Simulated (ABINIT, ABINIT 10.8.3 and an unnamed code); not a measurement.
# InS (Pnnm): one GW calculation in two programs

At matched settings, how closely do two programs agree for InS (Pnnm)?

Main program and level: ABINIT 10.8.3 and the unnamed code; LDA and many-body steps on it, plane waves.

This is a report of a sequence of runs, with most program output left out.

The database entry behind the starting cell differs from later determinations by our own check (old, unrefined inner coordinates), so it need not match the best structure at ambient conditions.

**1. Starting point**

It takes space group Pnnm (No. 58, orthorhombic). The conventional cell has a = 4.443 Å, b = 10.642 Å, c = 3.940 Å, α = 90.00°, β = 90.00°, γ = 90.00°. In has 3 S at 2.56 to 2.58 Å and 1 In at 2.80 Å nearest. S has 3 In at 2.56 to 2.58 Å nearest. Farther neighbours and most contacts between anions are not listed.

The cell and positions come from the Crystallography Open Database and are kept as given unless a step says otherwise.

**2. Empty states on the mesh, 4×1×4 mesh, 317 bands**

This step: ABINIT 10.8.3; DFT, LDA, plane waves, norm-conserving pseudopotentials.

The sums over transitions need many empty states on a uniform mesh; this step solves for them.

File run.abi:

```
acell 3*1.0 Angstrom
rprim 
  4.443000000000 0.000000000000 0.000000000000
  0.000000000000 10.642000000000 0.000000000000
  0.000000000000 0.000000000000 3.940000000000
ntypat 2
znucl 49 16
natom 8
typat 1 1 1 1 2 2 2 2
xred 
  0.125000000000 0.121000000000 0.000000000000
  0.875000000000 0.879000000000 0.000000000000
  0.625000000000 0.379000000000 0.500000000000
  0.375000000000 0.621000000000 0.500000000000
  0.995000000000 0.355000000000 0.000000000000
  0.005000000000 0.645000000000 0.000000000000
  0.495000000000 0.145000000000 0.500000000000
  0.505000000000 0.855000000000 0.500000000000
pp_dirpath "pseudos"
pseudos "In.upf, S.upf"
ecut 33
ngkpt 4 1 4
nshiftk 1
shiftk 0 0 0
kptopt 1
chksymbreak 0
iscf -2
irdden 1
istwfk *1
nband 317
nbdbuf 28
tolwfr 1e-09
nstep 60
prtvol 0
indata_prefix "in"
outdata_prefix "out"
tmpdata_prefix "tmp"
```

Launch:

```
$ OMP_NUM_THREADS=1 mpirun -n 4 abinit run.abi > log
```

This step gave:

```yaml
gap: 1.442 eV
k_of_the_valence_top: 0.5, 0, 0
k_of_the_conduction_bottom: 0, 0, 0
least_direct_gap: 2.052 eV
k_points_computed: 9
lowest_point_of_the_top_converged_band_above_the_valence_top: 59.3649 eV
```

On this mesh the gap is 1.442 eV.

The density comes from a self-consistent run that is not shown.

**3. Screening, 4×1×4 mesh, 150 bands, screening to 114.3 eV**

The RPA dielectric matrix is built and inverted for each q.

This step: RPA screening on LDA, plane waves, norm-conserving pseudopotentials.

run.abi: that of step 2 with these lines changed.

```diff
@@ -26,10 +26,11 @@
 chksymbreak 0
-iscf -2
-irdden 1
 istwfk *1
-nband 317
-nbdbuf 28
-tolwfr 1e-09
-nstep 60
-prtvol 0
+occopt 1
+irdwfk 1
+optdriver 3
+nband 150
+ecuteps 4.2
+inclvkb 2
+awtr 1
+symchi 1
 indata_prefix "in"
```

This step gave:

| Quantity | Value |
| --- | --- |
| ε∞ with local fields, on this mesh, along the program's q direction | 8.430 |
| the same without local fields | 9.533 |
| plasma frequency | 28.27 eV |
| plane waves in the screening matrix | 511 |

Local fields lower ε∞ by 12 %. On a Γ-centred mesh this coarse the value itself is usually too large, while a short band sum pulls it down.

**4. ABINIT, norm-conserving, Godby-Needs plasmon pole**

The self-energy is evaluated for the states that the input lists, and the levels follow from it, in one-shot runs by the linearised quasiparticle equation.

This step: G0W0 on LDA, plane waves, norm-conserving pseudopotentials.

run.abi: that of step 3 with these lines changed.

```diff
@@ -29,8 +29,17 @@
 irdwfk 1
-optdriver 3
+optdriver 4
 nband 150
+gwcalctyp 0
+ecutsigx 33
+symsigma 1
+nkptgw 2
+kptgw 
+  0.5000000000 0.0000000000 0.0000000000
+  0.0000000000 0.0000000000 0.0000000000
+bdgw 
+  53 56
+  53 56
 ecuteps 4.2
-inclvkb 2
-awtr 1
-symchi 1
+irdscr 1
+ppmodel 1
 indata_prefix "in"
```

This step gave:

```
G0W0 gap on the points computed              : 2.277 eV
starting gap on the mesh                     : 1.442 eV
k of the valence top                         : 0.5, 0, 0
k of the conduction bottom                   : 0, 0, 0
Z at the valence top                         : 0.79
Z at the conduction bottom                   : 0.794
least direct G0W0 gap on the computed points : 2.831 eV
```

The gap on the mesh goes from 1.44 eV to 2.28 eV, a correction of +0.83 eV.

**5. The unnamed code, norm-conserving, Godby-Needs plasmon pole**

This step: unnamed code; G0W0 on LDA, plane waves, norm-conserving pseudopotentials.

Now the one-shot GW correction: screening in the RPA, then the self-energy of the levels asked for.

File input.yaml:

```yaml
crystal:
  lattice:
    - [4.443, 0.0, 0.0]
    - [0.0, 10.642, 0.0]
    - [0.0, 0.0, 3.94]
  atoms:
    - { symbol: In, position: [0.125, 0.121, 0.0] }
    - { symbol: In, position: [0.875, 0.879, 0.0] }
    - { symbol: In, position: [0.625, 0.379, 0.5] }
    - { symbol: In, position: [0.375, 0.621, 0.5] }
    - { symbol: S, position: [0.995, 0.355, 0.0] }
    - { symbol: S, position: [0.005, 0.645, 0.0] }
    - { symbol: S, position: [0.495, 0.145, 0.5] }
    - { symbol: S, position: [0.505, 0.855, 0.5] }
kpoints:
  mp_grid: { grid: [4, 1, 4] }
hamiltonian:
  xc: lda
  pseudopotentials: { kind: nc, accuracy: stringent }
scf:
  occupations: { method: fixed }
gw:
  n_empty_bands: 96
  ecut_chi: 114.29
  qp_bands: [v2, c2]
  qp_kpoints: [[0.5, 0.0, 0.0], [0.0, 0.0, 0.0]]
  screening: { model: godby_needs }
  pair_densities: pseudo
  plasmon_pole_fit_frequency: 28.273
basis:
  ecutwfc: 897.98
```

Launch:

```
$ dft run input.yaml --threads 4 --pin off --max-ram 14745MiB --backend cpu --events-out ev --progress --plain --runs-dir out
```

It took 61 s on 4 threads; peak memory 1.3 GiB; 3.5 min of CPU time.

Numbers from this step:

```yaml
g0w0_gap_on_the_points_computed: 2.311 eV
starting_gap_on_the_mesh: 1.443 eV
z_at_the_valence_top: 0.7871
z_at_the_conduction_bottom: 0.7912
k_of_the_valence_top: -0.5, 0, 0
k_of_the_conduction_bottom: 0, 0, 0
gap_by_the_linearised_equation: 2.315 eV
```

Against G0W0 in ABINIT (4×1×4 mesh, 150 bands, screening to 114.3 eV, Godby-Needs plasmon pole), the gap moves by +0.034 eV.

**6. The unnamed code, PAW, contour deformation**

This step: G0W0 on LDA, plane waves, PAW.

input.yaml: that of step 5 with these lines changed.

```diff
@@ -18,3 +18,2 @@
   xc: lda
-  pseudopotentials: { kind: nc, accuracy: stringent }
 scf:
@@ -26,6 +25,2 @@
   qp_kpoints: [[0.5, 0.0, 0.0], [0.0, 0.0, 0.0]]
-  screening: { model: godby_needs }
-  pair_densities: pseudo
-  plasmon_pole_fit_frequency: 28.273
-basis:
-  ecutwfc: 897.98
+  screening: { model: contour_deformation }
```

It took 28 s on 4 threads; peak memory 0.67 GiB.

Numbers from this step:

| Quantity | Value |
| --- | --- |
| G0W0 gap on the points computed | 2.257 eV |
| starting gap on the mesh | 1.441 eV |
| Z at the valence top | 0.7619 |
| Z at the conduction bottom | 0.7685 |
| k of the valence top | -0.5, 0, 0 |
| k of the conduction bottom | 0, 0, 0 |
| gap by the linearised equation | 2.274 eV |

Against G0W0 in ABINIT (4×1×4 mesh, 150 bands, screening to 114.3 eV, Godby-Needs plasmon pole), the gap moves by −0.020 eV.

**7. The runs together**

Times are wall times on the hardware named with each run, good to a factor of about two.

```csv
run,mesh,bands,screening cutoff (eV),DFT gap (eV),gap on the mesh (eV),direct (eV),ε∞ used,time
"ABINIT, norm-conserving, Godby-Needs plasmon pole",4×1×4,150,114.3,1.442,2.277,2.831,8.43,-
"unnamed code, norm-conserving, Godby-Needs plasmon pole",4×1×4,150,114.29,1.443,2.311,-,7.76,61 s
"unnamed code, PAW, contour deformation",4×1×4,134,114.29,1.441,2.257,-,7.77,28 s
```

**8. Summary of results**

- ABINIT, norm-conserving, Godby-Needs plasmon pole: 2.277 eV
- unnamed code, norm-conserving, Godby-Needs plasmon pole: 2.311 eV
- unnamed code, PAW, contour deformation: 2.257 eV
- known limits: not at the basis limit; no spin-orbit coupling; coarse k mesh

In words: unnamed code, norm-conserving, Godby-Needs plasmon pole lies +0.034 eV from ABINIT, norm-conserving, Godby-Needs plasmon pole; the starts differ by +0.001 eV and the shifts by +0.033 eV. The unnamed code solves the quasiparticle equation for its root while ABINIT linearises it; linearised, the unnamed code gives 2.315 eV, +0.038 eV from ABINIT. The unnamed code, PAW, contour deformation lies −0.020 eV from ABINIT, norm-conserving, Godby-Needs plasmon pole; the starts differ by −0.001 eV and the shifts by −0.019 eV. The unnamed code solves the quasiparticle equation for its root while ABINIT linearises it; linearised, the unnamed code gives 2.274 eV, −0.003 eV from ABINIT. Rows with PAW differ in potentials and in the treatment of core-valence exchange; only pairs with norm-conserving files and the same frequency model test the programs themselves. The unnamed code builds its density on the GW mesh itself and its time holds the whole chain; ABINIT read a density from a denser mesh. Bands and cutoff are finite, so the gap is not at the basis limit. The miss can reach some tenths of an eV and take either sign; the mesh is an error of its own. In the G0W0 runs levels were corrected at 2 k points alone, so a gap called «on the mesh» is the least over those, and an edge elsewhere would be missed. A denser mesh or path gives a starting gap of 0.55 eV: the GW mesh misses a band edge, so its gaps are not the fundamental one. The 4×1×4 mesh is coarse for this cell (its supercell is 11 Å along the shortest edge). The RPA ε∞ on it, from the LDA start, is 6.86, 7.82 and 8.58; such meshes misread the long-range screening, most where the gap is narrow. The many-body steps are scalar-relativistic: spin-orbit coupling is not in them.

[Paths, hosts, dates, memory and timing lines, banners, echoed tables and standing remarks are left out of the program output.]

[Logs are printed without paths, hosts, clocks, repeated set-up lines and the standing remarks that a program may print on its own settings, such as how far it seeks lower states.]

[Runs of the session that timed out or met a known fault of the program may be left out.]

[Hosts, paths, dates, database ids (printed as entryN), source tags and the programs' standing remarks are cut or masked in the printed files.]

[G0W0 gaps are taken among the corrected bands and points alone; a level outside them can change the order at an edge.]

[Where the unnamed code stands beside ABINIT at settings called matched, ABINIT's density can come from a denser mesh and the files from another edition; pairs whose starting gaps differed by over 0.03 eV were left out, so agreement reads better than it is.]
